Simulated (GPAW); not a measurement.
## Energy-loss spectra of NaH at finite momentum

What would EELS show for NaH at finite q?

Main program and level: GPAW 26.7.0; DFT, PBE, plane-wave PAW (GPAW data sets), scalar-relativistic, RPA, finite momentum transfer.

## 1. The structure

The structure is cubic, space group Fm-3m (No. 225). The conventional cell has a = 4.880 Å, b = 4.880 Å, c = 4.880 Å, α = 90.00°, β = 90.00°, γ = 90.00°. Nearest to Na lie 6 H at 2.44 Å. H has 6 Na at 2.44 Å nearest. Farther neighbours are not listed.

Coordinates:

```
Na H
1.0
     0.00000    2.44000    2.44000
     2.44000    0.00000    2.44000
     2.44000    2.44000    0.00000
Na H
1 1
Direct
  0.00000 0.00000 0.00000
  0.50000 0.50000 0.50000
```

## 2. Ground state

First the ground state: is it a metal or has it a gap?

This step: DFT, PBE, plane-wave PAW (GPAW data sets), scalar-relativistic, ground state (GPAW 26.7.0).

Contents of gs.py:

```python
from ase import Atoms
from ase.dft.bandgap import bandgap
from gpaw import GPAW, PW, FermiDirac

atoms = Atoms(['Na', 'H'],
              cell=[[0.000000000000, 2.440000000000, 2.440000000000],
                    [2.440000000000, 0.000000000000, 2.440000000000],
                    [2.440000000000, 2.440000000000, 0.000000000000]],
              scaled_positions=[[0.000000000000, 0.000000000000, 0.000000000000],
                                [0.500000000000, 0.500000000000, 0.500000000000]],
              pbc=[True, True, True])
atoms.calc = GPAW(mode=PW(500), xc='PBE', kpts={'size': (8, 8, 8), 'gamma': True},
                  occupations=FermiDirac(0.05), maxiter=150, txt='gs.txt')
print('energy (eV)', atoms.get_potential_energy())
print('Fermi level (eV)', atoms.calc.get_fermi_level())
print('valence electrons', atoms.calc.get_number_of_electrons())
print('gap (eV)', bandgap(atoms.calc, output=None)[0])
print('direct gap (eV)', bandgap(atoms.calc, direct=True, output=None)[0])
atoms.calc.write('gs.gpw')
```

The run is started by

```console
$ OMP_NUM_THREADS=1 python gs.py
```

Numbers of over 12 decimals in the logs are rounded to 6 here.

The log of the run:

```text
__  _  _
 | _ |_)|_||  |
 |__||  | ||/\| - 26.7.0

Versions:
  Python: 3.12.14
  ASE:    3.29.0
  Numpy:  2.5.5
  Scipy:  1.18.1
  Libxc:  7.0.0

Input parameters:
  mode=PW(ecut=500.0),
  kpts=MonkhorstPack(size=(8, 8, 8), gamma=True),
  maxiter=150,
  occupations=Occupations(name='fermi-dirac', width=0.05, fixmagmom=False),
  xc=XC(name='PBE')

Diagonalizing LCAO Hamiltonian
Converting LCAO to pw mode

[...]
|          6 |        14.975 |     0.000 |
|          7 |        14.975 |     0.000 |

Gap: 3.718 eV
Transition (v -> c):
  (s=0, k=16, n=3, [0.50, 0.25, -0.25]) -> (s=0, k=28, n=4, [0.50, 0.50, 0.50])
Direct/indirect transitions are different
Direct gap: 4.557 eV
Transition at: (s=0, k=28, n=3, [0.50, 0.50, 0.50])

--- standard output ---
energy (eV) -5.091423
Fermi level (eV) -0.014327
valence electrons 8.0
gap (eV) 3.717909
direct gap (eV) 4.556828
[key lines of the parts left out:]
Converged in 8 steps
Free energy:      -5.091423
dipole moment: (-4.555795, -4.555795, -4.555795)  # |e|*Ang
```

Run time: 4.8 s. Hardware: 1 thread of Arm Neoverse V1, shared host; peak memory 0.12 GiB.

This step gave:

```
energy                 : -5.091 eV
Fermi energy           : -0.01433 eV
gap on the k-mesh      : 3.718 eV
direct gap on the mesh : 4.557 eV
electrons              : 8
```

There is a gap, 3.72 eV on this mesh (points off the mesh can give less).

## 3. Bands for the response

At the fixed density, many empty bands are solved on the mesh of the response, since the spectrum sums over them.

This step: DFT, PBE, plane-wave PAW (GPAW data sets), scalar-relativistic, bands at fixed density (GPAW 26.7.0).

Contents of nscf.py:

```python
from ase.dft.bandgap import bandgap
from gpaw import GPAW, FermiDirac

calc = GPAW('gs.gpw').fixed_density(kpts={'size': (12, 12, 12), 'gamma': True}, nbands=27, convergence={'bands': 21},
                                    occupations=FermiDirac(0.001), txt='nscf.txt')
print('gap (eV)', bandgap(calc, output=None)[0])
print('direct gap (eV)', bandgap(calc, direct=True, output=None)[0])
print('top band over the Fermi level (eV)', min(calc.get_eigenvalues(kpt=k)[20] for k in range(len(calc.get_ibz_k_points()))) - calc.get_fermi_level())
calc.write('full.gpw', mode='all')
```

The run is started by

```console
$ OMP_NUM_THREADS=1 python nscf.py
```

The log of the run:

```text
Diagonalizing LCAO Hamiltonian
Converting LCAO to pw mode
convergence criteria:
- Maximum integral of absolute [eigenst]ate change: 4e-08 eV^2 / valence electron
maximum number of iterations: 150

SCF iterations
|iter     |      energy | eigst |  dens |
|iter:   1||             | +3.48 |       |
|iter:   2||             | +1.61 |       |
|iter:   3||             | -1.10 |       |
|iter:   4||             | -2.93 |       |
|iter:   5||             | -4.85 |       |
|iter:   6||             | -6.48 |       |
|iter:   7||             | -7.28 |       |
|iter:   8||             | -7.88c|       |
SCF steps: 8
  __  _  _
 | _ |_)|_||  |
 |__||  | ||/\| - 26.7.0

Versions:
  Python: 3.12.14
  ASE:    3.29.0
  Numpy:  2.5.5
  Scipy:  1.18.1
  Libxc:  7.0.0

Input parameters:
  mode=PW(ecut=500.0),
  convergence={'bands': 21},
  gpts=array([18, 18, 18]),
  kpts=MonkhorstPack(size=(12, 12, 12), gamma=True),
  maxiter=150,
  nbands=27,
  occupations=Occupations(name='fermi-dirac', width=0.001, fixmagmom=False),
  parallel={},
  xc=XC(name='PBE')

--- standard output ---
gap (eV) 3.717909
direct gap (eV) 4.556828
top band over the Fermi level (eV) 33.800675
```

Run time: 23 s. Hardware: 1 thread; peak memory 0.16 GiB.

## 4. Loss at finite momentum

The inverse dielectric function at finite momentum is what electrons and inelastic X-rays measure.

This step: DFT, PBE, plane-wave PAW (GPAW data sets), scalar-relativistic, RPA, finite momentum transfer (GPAW 26.7.0).

Contents of eels.py:

```python
import numpy as np
from gpaw.response.df import DielectricFunction

df = DielectricFunction('full.gpw', frequencies={'type': 'nonlinear', 'domega0': 0.03, 'omega2': 8},
                        ecut=60,
                        eta=0.2,
                        nbands=21,
                        txt='df.txt')
for i, q_c in enumerate([[0.0833333333, 0.0000000000, 0.0000000000], [0.2500000000, 0.0000000000, 0.0000000000], [0.5000000000, 0.0000000000, 0.0000000000]]):
    df.get_eels_spectrum(xc='RPA', q_c=np.array(q_c), filename=f'eels_{i}.csv')
```

The run is started by

```console
$ OMP_NUM_THREADS=1 python eels.py
```

The log of the run:

```text
Using integrator: PointIntegrator
NonLinearFrequencyDescriptor(from 0.000 to 65.973 eV, 499 points)
Nonperiodic BCs:  [False False False]
Using integrator: PointIntegrator
NonLinearFrequencyDescriptor(from 0.000 to 65.973 eV, 499 points)
Nonperiodic BCs:  [False False False]

Calculating chi0 body with:
    Ground state adapter containing:
    Number of spins: 1
    Number of kpoints: 1728
    Number of irreducible kpoints: 72
    Number of completely occupied states: 4
    Number of partially occupied states: 4

    Linear response parametrization:
    q_c: [0.0833333333, 0.0, 0.0]
    Number of frequency points: 499
    Planewave cutoff: 60.0
    Number of bands: 21
    Number of planewaves: 27
    Broadening (eta): 0.2

Integrating chi0 body.

Symmetries of q_c:
    Direct symmetries (Uq -> q): 6
    Indirect symmetries (TUq -> q): 0
In total 6 allowed symmetries.

364 groups of equivalent kpoints. 78.935185% reduction.

Integral kind: spectral function
```

The job ended after 15 s (1 thread; peak memory 0.2 GiB).

Read-outs, printed or worked out from the files:

- centre of weight of the strongest loss peak in the window: 10.70 eV

The loss function −Im 1/ε(q,E) has structure finer than the step of the table below, so its rows give means over 1 eV, whole bins alone (the curve runs from 0 to 29.9 eV). Peaks (eV: height): q = 0.19 Å⁻¹ 10.9: 1.40, 11.9: 1.35; q = 0.56 Å⁻¹ 9.6: 1.08, 12.2: 1.18; q = 1.11 Å⁻¹ 15.0: 0.971, 15.8: 0.870.

The momentum lies along (-0.58, 0.58, 0.58). Loss function −Im 1/ε(q,E) against energy loss; means over each step:

```csv
energy loss (eV),q = 0.19 Å⁻¹,q = 0.56 Å⁻¹,q = 1.11 Å⁻¹
1,0.00251,0.00207,0.00133
2,0.00550,0.00456,0.00296
3,0.00989,0.00836,0.00565
4,0.0199,0.0218,0.0178
5,0.0759,0.0705,0.0549
6,0.209,0.140,0.138
7,0.394,0.293,0.138
8,0.721,0.518,0.248
9,1.07,0.779,0.368
10,1.27,0.965,0.427
11,1.27,1.05,0.546
12,1.20,1.13,0.522
13,0.860,0.964,0.548
14,0.692,0.857,0.676
15,0.560,0.702,0.857
16,0.352,0.452,0.785
17,0.261,0.309,0.568
18,0.170,0.195,0.379
19,0.117,0.161,0.351
20,0.108,0.149,0.339
21,0.147,0.171,0.260
22,0.158,0.161,0.216
23,0.128,0.132,0.159
24,0.116,0.114,0.130
25,0.0897,0.0942,0.100
26,0.0940,0.0840,0.0886
27,0.135,0.125,0.115
28,0.127,0.117,0.109
29,0.102,0.0941,0.0906
```

## 5. Outcome

| Quantity | Value |
| --- | --- |
| centre of weight of the strongest loss peak in the window (loss at finite momentum, q = 0.19 per Å) | 10.7 eV |

What this shows: At q = 0.19 Å⁻¹ the loss function has distinct maxima near 9.4 eV, 10.2 eV, 10.9 eV and 11.9 eV. Heights and fine structure depend on the k-mesh and the broadening typed. The window ends at 30 eV, and stronger loss can lie above it. Excitons are missing, and the PBE gap sets the onset of loss too low as a rule.

[Machine, clock and banner lines and Python warnings are left out of the logs.]

[Logs are printed without paths, hosts, clocks, repeated set-up lines and the standing remarks that a program may print on its own settings, such as how far it seeks lower states.]

[Hosts, paths, dates, database ids (printed as entryN), source tags and the programs' standing remarks are cut or masked in the printed files.]
